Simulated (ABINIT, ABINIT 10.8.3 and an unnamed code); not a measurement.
**WS2 (Tungstenite): one GW calculation in two programs**

Wanted: a cross-check of GW on WS2 (Tungstenite) between programs and kinds of potentials.

Calculated with ABINIT 10.8.3 and the unnamed code; PBE and many-body steps on it, plane waves.

Most raw output is cut from this account.

## (1) Starting point

Symmetry: P6_3/mmc, No. 194, hexagonal system. Conventional cell: a = 3.153 Å, b = 3.153 Å, c = 12.323 Å, α = 90.00°, β = 90.00°, γ = 120.00°. Nearest to W lie 6 S at 2.40 Å. Nearest to S lie 3 W at 2.40 Å. Farther neighbours and most contacts between anions are not listed.

The cell and positions come from the Crystallography Open Database and are kept as given unless a step says otherwise. Spin-orbit coupling is left out unless a step names it.

## (2) Empty states on the mesh, 6×6×1 mesh, 777 bands

This step: ABINIT 10.8.3; DFT, PBE, plane waves, norm-conserving pseudopotentials.

The sums over transitions need many empty states on a uniform mesh; this step solves for them.

The input, run.abi:

```
acell 3*1.0 Angstrom
rprim 
  3.153199999992 0.000000000002 0.000000000000
  -1.576599999998 2.730751303206 0.000000000000
  0.000000000000 0.000000000000 12.323000000000
ntypat 2
znucl 74 16
natom 6
typat 1 1 2 2 2 2
xred 
  0.333333333333 0.666666666667 0.250000000000
  0.666666666667 0.333333333333 0.750000000000
  0.333333333333 0.666666666667 0.622500000000
  0.666666666667 0.333333333333 0.122500000000
  0.333333333333 0.666666666667 0.877500000000
  0.666666666667 0.333333333333 0.377500000000
pp_dirpath "pseudos"
pseudos "W.upf, S.upf"
ecut 31
ngkpt 6 6 1
nshiftk 1
shiftk 0 0 0
kptopt 1
chksymbreak 0
iscf -2
irdden 1
istwfk *1
nband 777
nbdbuf 70
tolwfr 1e-09
nstep 60
prtvol 0
indata_prefix "in"
outdata_prefix "out"
tmpdata_prefix "tmp"
```

On the command line:

```console
> OMP_NUM_THREADS=1 mpirun -n 4 abinit run.abi > log
```

Numbers from this step:

```
gap                                                           : 0.9807 eV
k of the valence top                                          : 0, 0, 0
k of the conduction bottom                                    : 0.1667, 0.1667, 0
least direct gap                                              : 1.837 eV
k points computed                                             : 7
lowest point of the top converged band, above the valence top : 182.8241 eV
```

On this mesh the gap is 0.981 eV.

The density comes from a self-consistent run that is not shown.

## (3) Screening, 6×6×1 mesh, 303 bands, screening to 176.9 eV

The RPA dielectric matrix is built and inverted for each q.

This step: RPA screening on PBE, plane waves, norm-conserving pseudopotentials.

Changes to run.abi since step 2:

```diff
@@ -24,10 +24,11 @@
 chksymbreak 0
-iscf -2
-irdden 1
 istwfk *1
-nband 777
-nbdbuf 70
-tolwfr 1e-09
-nstep 60
-prtvol 0
+occopt 1
+irdwfk 1
+optdriver 3
+nband 303
+ecuteps 6.5
+inclvkb 2
+awtr 1
+symchi 1
 indata_prefix "in"
```

This step gave:

```
ε∞ with local fields, on this mesh, along the program's q direction : 13.51
the same without local fields                                       : 15.08
plasma frequency                                                    : 25.99 eV
plane waves in the screening matrix                                 : 573
```

Local fields lower ε∞ by 10 %. On a Γ-centred mesh this coarse the value itself is usually too large, while a short band sum pulls it down.

## (4) ABINIT, norm-conserving, Godby-Needs plasmon pole

The self-energy is evaluated for the states that the input lists, and the levels follow from it, in one-shot runs by the linearised quasiparticle equation.

This step: G0W0 on PBE, plane waves, norm-conserving pseudopotentials.

Changes to run.abi since step 3:

```diff
@@ -27,8 +27,19 @@
 irdwfk 1
-optdriver 3
+optdriver 4
 nband 303
+gwcalctyp 0
+ecutsigx 31
+symsigma 1
+nkptgw 3
+kptgw 
+  0.0000000000 0.0000000000 0.0000000000
+  0.1666666667 0.1666666667 0.0000000000
+  0.3333333333 0.3333333333 0.0000000000
+bdgw 
+  25 28
+  25 28
+  25 28
 ecuteps 6.5
-inclvkb 2
-awtr 1
-symchi 1
+irdscr 1
+ppmodel 1
 indata_prefix "in"
```

This step gave:

```yaml
g0w0_gap_on_the_points_computed: 1.324 eV
starting_gap_on_the_mesh: 0.9807 eV
k_of_the_valence_top: 0, 0, 0
k_of_the_conduction_bottom: 0.1667, 0.1667, 0
z_at_the_valence_top: 0.784
z_at_the_conduction_bottom: 0.793
least_direct_g0w0_gap_on_the_computed_points: 2.395 eV
```

The gap on the mesh goes from 0.98 eV to 1.32 eV, a correction of +0.34 eV.

## (5) the unnamed code, norm-conserving, Godby-Needs plasmon pole

This step: unnamed code; G0W0 on PBE, plane waves, norm-conserving pseudopotentials.

G0W0 replaces the xc potential by the self-energy, built once from these orbitals. Only a window of levels is corrected, while the sums run over the empty bands that the input names.

The input, input.yaml:

```yaml
crystal:
  lattice:
    - [3.1532, 0.0, 0.0]
    - [-1.5766, 2.7307513032, 0.0]
    - [0.0, 0.0, 12.323]
  atoms:
    - { symbol: W, position: [0.3333333333, 0.6666666667, 0.25] }
    - { symbol: W, position: [0.6666666667, 0.3333333333, 0.75] }
    - { symbol: S, position: [0.3333333333, 0.6666666667, 0.6225] }
    - { symbol: S, position: [0.6666666667, 0.3333333333, 0.1225] }
    - { symbol: S, position: [0.3333333333, 0.6666666667, 0.8775] }
    - { symbol: S, position: [0.6666666667, 0.3333333333, 0.3775] }
kpoints:
  mp_grid: { grid: [6, 6, 1] }
hamiltonian:
  xc: pbe
  pseudopotentials: { kind: nc, accuracy: standard }
scf:
  occupations: { method: fixed }
gw:
  n_empty_bands: 277
  ecut_chi: 176.87
  qp_bands: [v2, c2]
  qp_kpoints:
    - [0.0, 0.0, 0.0]
    - [0.1666666666667, 0.1666666666667, 0.0]
    - [0.3333333333333, 0.3333333333333, 0.0]
  screening: { model: godby_needs }
  pair_densities: pseudo
  plasmon_pole_fit_frequency: 25.9946
basis:
  ecutwfc: 843.55
```

On the command line:

```console
> dft run input.yaml --threads 4 --pin off --max-ram 14745MiB --backend cpu --events-out ev --progress --plain --runs-dir out
```

Run time: 70 s. Hardware: 4 threads; peak memory 1.6 GiB; 4.6 min of CPU time.

This step gave:

```
G0W0 gap on the points computed : 1.376 eV
starting gap on the mesh        : 0.9802 eV
Z at the valence top            : 0.7847
Z at the conduction bottom      : 0.7937
k of the valence top            : 0, 0, 0
k of the conduction bottom      : 0.1667, 0.1667, 0
gap by the linearised equation  : 1.376 eV
```

Against G0W0 in ABINIT (6×6×1 mesh, 303 bands, screening to 176.9 eV, Godby-Needs plasmon pole), the gap moves by +0.052 eV.

## (6) the unnamed code, PAW, contour deformation

This step: G0W0 on PBE, plane waves, PAW.

Changes to input.yaml since step 5:

```diff
@@ -16,3 +16,2 @@
   xc: pbe
-  pseudopotentials: { kind: nc, accuracy: standard }
 scf:
@@ -27,6 +26,2 @@
     - [0.3333333333333, 0.3333333333333, 0.0]
-  screening: { model: godby_needs }
-  pair_densities: pseudo
-  plasmon_pole_fit_frequency: 25.9946
-basis:
-  ecutwfc: 843.55
+  screening: { model: contour_deformation }
```

Wall time 68 s (4 threads); peak memory 0.94 GiB.

Numbers from this step:

* G0W0 gap on the points computed: 1.359 eV
* starting gap on the mesh: 0.9770 eV
* Z at the valence top: 0.7550
* Z at the conduction bottom: 0.7659
* k of the valence top: 0, 0, 0
* k of the conduction bottom: 0.1667, 0.1667, 0
* gap by the linearised equation: 1.360 eV

Against G0W0 in ABINIT (6×6×1 mesh, 303 bands, screening to 176.9 eV, Godby-Needs plasmon pole), the gap moves by +0.035 eV.

## (7) The runs together

Times are wall times on the hardware named with each run, good to a factor of about two.

```tsv
run	mesh	bands	screening cutoff (eV)	DFT gap (eV)	gap on the mesh (eV)	direct (eV)	ε∞ used	time
ABINIT, norm-conserving, Godby-Needs plasmon pole	6×6×1	303	176.9	0.981	1.324	2.395	13.51	-
unnamed code, norm-conserving, Godby-Needs plasmon pole	6×6×1	303	176.87	0.980	1.376	-	11.46	70 s
unnamed code, PAW, contour deformation	6×6×1	303	176.87	0.977	1.359	-	11.48	68 s
```

## (8) What came out

| Item | Value |
| --- | --- |
| ABINIT, norm-conserving, Godby-Needs plasmon pole | 1.324 eV |
| unnamed code, norm-conserving, Godby-Needs plasmon pole | 1.376 eV |
| unnamed code, PAW, contour deformation | 1.359 eV |
| known limits | not at the basis limit; no spin-orbit coupling; coarse k mesh |

What this shows: unnamed code, norm-conserving, Godby-Needs plasmon pole lies +0.052 eV from ABINIT, norm-conserving, Godby-Needs plasmon pole; the starts differ by −0.001 eV and the shifts by +0.052 eV. The unnamed code, PAW, contour deformation lies +0.035 eV from ABINIT, norm-conserving, Godby-Needs plasmon pole; the starts differ by −0.004 eV and the shifts by +0.039 eV. Rows with PAW differ in potentials and in the treatment of core-valence exchange; only pairs with norm-conserving files and the same frequency model test the programs themselves. The unnamed code builds its density on the GW mesh itself and its time holds the whole chain; ABINIT read a density from a denser mesh. Bands and cutoff are finite, so the gap is not at the basis limit. The miss can reach some tenths of an eV and take either sign; the mesh is an error of its own. In the G0W0 runs levels were corrected at 3 k points alone, so a gap called «on the mesh» is the least over those, and an edge elsewhere would be missed. The 6×6×1 mesh is coarse for this cell (its supercell is 12 Å along the shortest edge). The RPA ε∞ on it, from the PBE start, is 6.46 and 13.96; such meshes misread the long-range screening, most where the gap is narrow. The many-body steps are scalar-relativistic: spin-orbit coupling is not in them.

[Paths, hosts, dates, memory and timing lines, banners, echoed tables and standing remarks are left out of the program output.]

[Logs are printed without paths, hosts, clocks, repeated set-up lines and the standing remarks that a program may print on its own settings, such as how far it seeks lower states.]

[Runs of the session that timed out or met a known fault of the program may be left out.]

[Hosts, paths, dates, database ids (printed as entryN), source tags and the programs' standing remarks are cut or masked in the printed files.]

[G0W0 gaps are taken among the corrected bands and points alone; a level outside them can change the order at an edge.]

[Where the unnamed code stands beside ABINIT at settings called matched, ABINIT's density can come from a denser mesh and the files from another edition; pairs whose starting gaps differed by over 0.03 eV were left out, so agreement reads better than it is.]
